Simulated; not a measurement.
# The false plateau in GW convergence: TiO2 (I4/m), part 2 of 2

Aim: vary empty bands and screening cutoff apart and together in G0W0 on TiO2 (I4/m).

G0W0 on LDA, plane waves, PAW; PAW set soft_1. Known limits of the many-body steps: not at the basis limit.

So far. Step 6 (114 empty bands, screening to 150 eV): The G0W0 gap on the mesh is 3.310 eV.

## 7. 596 empty bands, screening to 150 eV

input.yaml reads:

```yaml
crystal:
  lattice:
    - [-4.3507577183, 4.3507577183, 1.8875555959]
    - [4.3507577183, -4.3507577183, 1.8875555959]
    - [4.3507577183, 4.3507577183, -1.8875555959]
  atoms:
    - { symbol: Ti, position: [0.2922817, 0.00285525, 0.29513695] }
    - { symbol: Ti, position: [0.00285525, 0.7077183, 0.71057354] }
    - { symbol: Ti, position: [0.99714475, 0.2922817, 0.28942646] }
    - { symbol: Ti, position: [0.7077183, 0.99714475, 0.70486305] }
    - { symbol: O, position: [0.49886382, 0.15078472, 0.64964854] }
    - { symbol: O, position: [0.16166201, 0.8403974, 0.00205942] }
    - { symbol: O, position: [0.15078471, 0.50113618, 0.65192089] }
    - { symbol: O, position: [0.15960259, 0.16166201, 0.32126461] }
    - { symbol: O, position: [0.8403974, 0.83833799, 0.67873539] }
    - { symbol: O, position: [0.84921528, 0.49886382, 0.34807911] }
    - { symbol: O, position: [0.83833799, 0.15960259, 0.99794058] }
    - { symbol: O, position: [0.50113618, 0.84921529, 0.35035146] }
kpoints:
  mp_grid: { grid: [4, 4, 4] }
hamiltonian:
  xc: lda
  pseudopotentials: { kind: paw, paw: { folder: soft_1 }, xc_functional: pbe }
scf:
  occupations: { method: fixed }
gw:
  n_empty_bands: 596
  ecut_chi: 150
  qp_bands: [v4, c4]
  qp_kpoints: band_edges
  screening: { model: contour_deformation }
```

On the command line:

```sh
$ dft run input.yaml --threads 2 --pin off --max-ram 92160MiB --backend cuda --events-out ev --progress --plain --runs-dir out --devices 1 --max-vram 13GiB
```

Numbers of over 12 decimals in the logs are rounded to 6 here.

The program printed:

```text
GPUs: using 1 of 1 available (devices: 1).
[...]
GPU FFT provider: cuFFT
GPU libraries: cuBLAS 13.8.2, cuFFT 12.4.0, cuSOLVER 12.3.4
Crystal: 12 atoms, lattice volume = 142.919 Å³
Basis set: ecut = 420 eV, 2795 PW (Γ)
Bands: 60, of which v1, the nominal top of the filled ones, is band 48 counted from 1 (47 counted from 0)
Symmetry: 8 space group operations
[...]
k-points: 14 of 64
[...]
0    52      9.4066   -14.1387    -7.2102   -22.8960  0.7115    11.0159    10.9537  root
[...]
13    49      9.1695   -13.2723    -7.2787   -22.0760  0.7152    10.7541    10.6946  root
    13    50      9.1695   -13.2723    -7.2787   -22.0760  0.7152    10.7541    10.6946  root
    13    51      9.2207   -13.7300    -6.4839   -21.6540  0.7237    10.7082    10.6607  root
    13    52      9.4164   -13.6432    -7.7274   -22.9470  0.7056    11.0637    10.9928  root
[key lines of the parts left out:]
SCF converged after 11 iterations
Free energy (F): -14260.244539 eV
Fermi energy:    6.372895 eV
```

Elapsed: 51 s, on 1 × NVIDIA H100 80GB HBM3 (shared by 6 runs) with 2 threads of AMD EPYC 7R13 (Zen 3), shared host; peak memory 2.4 GiB; 83 s of CPU time.

The G0W0 gap on the mesh is 3.237 eV.

## 8. 1058 empty bands, screening to 220 eV

Changes to input.yaml since step 7:

```diff
@@ -26,4 +26,4 @@
 gw:
-  n_empty_bands: 596
-  ecut_chi: 150
+  n_empty_bands: 1058
+  ecut_chi: 220
   qp_bands: [v4, c4]
```

The program printed:

```text
GPUs: using 1 of 1 available (devices: 1).
[...]
GPU FFT provider: cuFFT
GPU libraries: cuBLAS 13.8.2, cuFFT 12.4.0, cuSOLVER 12.3.4
Crystal: 12 atoms, lattice volume = 142.919 Å³
Basis set: ecut = 420 eV, 2795 PW (Γ)
Bands: 60, of which v1, the nominal top of the filled ones, is band 48 counted from 1 (47 counted from 0)
Symmetry: 8 space group operations
[...]
k-points: 14 of 64
[...]
0    52      9.4066   -14.1387    -7.3401   -22.8960  0.7090    10.8749    10.8238  root
[...]
13    49      9.1695   -13.2723    -7.3945   -22.0760  0.7131    10.6289    10.5787  root
    13    50      9.1695   -13.2723    -7.3945   -22.0760  0.7131    10.6289    10.5787  root
    13    51      9.2207   -13.7300    -6.6102   -21.6540  0.7213    10.5735    10.5345  root
    13    52      9.4164   -13.6432    -7.8466   -22.9470  0.7032    10.9333    10.8736  root
[key lines of the parts left out:]
SCF converged after 11 iterations
Free energy (F): -14260.244539 eV
Fermi energy:    6.372895 eV
```

Run time: 2.1 min. Hardware: 1 × NVIDIA H100 80GB HBM3 (shared by 6 runs) with 2 threads; peak memory 4.3 GiB; 3.7 min of CPU time.

The G0W0 gap on the mesh is 3.286 eV.

## 9. 324 empty bands, screening to 300 eV

Changes to input.yaml since step 8:

```diff
@@ -26,4 +26,4 @@
 gw:
-  n_empty_bands: 1058
-  ecut_chi: 220
+  n_empty_bands: 324
+  ecut_chi: 300
   qp_bands: [v4, c4]
```

The program printed:

```text
GPUs: using 1 of 1 available (devices: 1).
[...]
GPU FFT provider: cuFFT
GPU libraries: cuBLAS 13.8.2, cuFFT 12.4.0, cuSOLVER 12.3.4
Crystal: 12 atoms, lattice volume = 142.919 Å³
Basis set: ecut = 420 eV, 2795 PW (Γ)
Bands: 60, of which v1, the nominal top of the filled ones, is band 48 counted from 1 (47 counted from 0)
Symmetry: 8 space group operations
[...]
k-points: 14 of 64
[...]
0    52      9.4066   -14.1387    -7.0342   -22.8960  0.7078    11.2122    11.1297  root
[...]
13    49      9.1695   -13.2723    -7.0949   -22.0760  0.7120    10.9580    10.8783  root
    13    50      9.1695   -13.2723    -7.0949   -22.0760  0.7120    10.9580    10.8783  root
    13    51      9.2207   -13.7300    -6.3116   -21.6540  0.7203    10.8961    10.8330  root
    13    52      9.4164   -13.6432    -7.5439   -22.9470  0.7021    11.2709    11.1764  root
[key lines of the parts left out:]
SCF converged after 11 iterations
Free energy (F): -14260.244539 eV
Fermi energy:    6.372895 eV
```

Elapsed: 68 s, on 1 × NVIDIA H100 80GB HBM3 (shared by 6 runs) with 2 threads; peak memory 6.8 GiB.

The G0W0 gap on the mesh is 3.257 eV.

## 10. The grid

Start LDA, 4×4×4 mesh. Times are wall times on 1 × NVIDIA H100 80GB HBM3 (shared by 6 runs) with 2 threads of AMD EPYC 7R13 (Zen 3), shared host, good to a factor of about two.

```tsv
cutoff (eV)	plane waves at q = 0	bands summed	gap (eV)	Σc valence (eV)	Σc conduction (eV)	time
50	111	162	3.432	4.72	-5.81	16 s
50	111	644	3.335	4.51	-6.13	85 s
100	331	372	3.220	4.51	-6.24	33 s
100	331	1734	3.184	4.34	-6.44	4.5 min
150	611	162	3.310	4.84	-5.81	28 s
150	611	644	3.237	4.32	-6.42	51 s
220	1045	1106	3.286	4.16	-6.52	2.1 min
300	1693	372	3.257	4.49	-6.22	68 s
```

## 11. Summary of results

```yaml
162_bands_50_ev: 3.432 eV
644_bands_50_ev: 3.335 eV
372_bands_100_ev: 3.220 eV
1734_bands_100_ev: 3.184 eV
162_bands_150_ev: 3.310 eV
644_bands_150_ev: 3.237 eV
1106_bands_220_ev: 3.286 eV
372_bands_300_ev: 3.257 eV
estimated_limit_along_the_diagonal: 3.35 eV
mesh_and_start: 4×4×4, LDA
```

What this shows: At 50 eV, going from 162 to 644 bands moves the gap by −0.10 eV. At 100 eV, going from 372 to 1734 bands moves the gap by −0.04 eV. At 150 eV, going from 162 to 644 bands moves the gap by −0.07 eV. At 162 bands, raising the cutoff from 50 to 150 eV moves it by −0.12 eV. At 644 bands, raising the cutoff from 50 to 150 eV moves it by −0.10 eV. At 372 bands, raising the cutoff from 100 to 300 eV moves it by +0.04 eV. Along the diagonal, where both rise together, the two highest rungs point to 3.35 eV. Gaps are over the mesh's points; an edge off the mesh would be missed. A low cutoff hides what high bands add, so a band series at one cutoff can look settled before the gap is.

[Paths, hosts, dates, memory and timing lines, banners, echoed tables and standing remarks are left out of the program output.]

[Logs are printed without paths, hosts, clocks, repeated set-up lines and the standing remarks that a program may print on its own settings, such as how far it seeks lower states.]

[Runs of the session that timed out or met a known fault of the program may be left out.]

[Cells called generated may have been cut or substituted from an entry of the Crystallography Open Database or the Materials Project.]

[Hosts, paths, dates, database ids (printed as entryN), source tags and the programs' standing remarks are cut or masked in the printed files.]
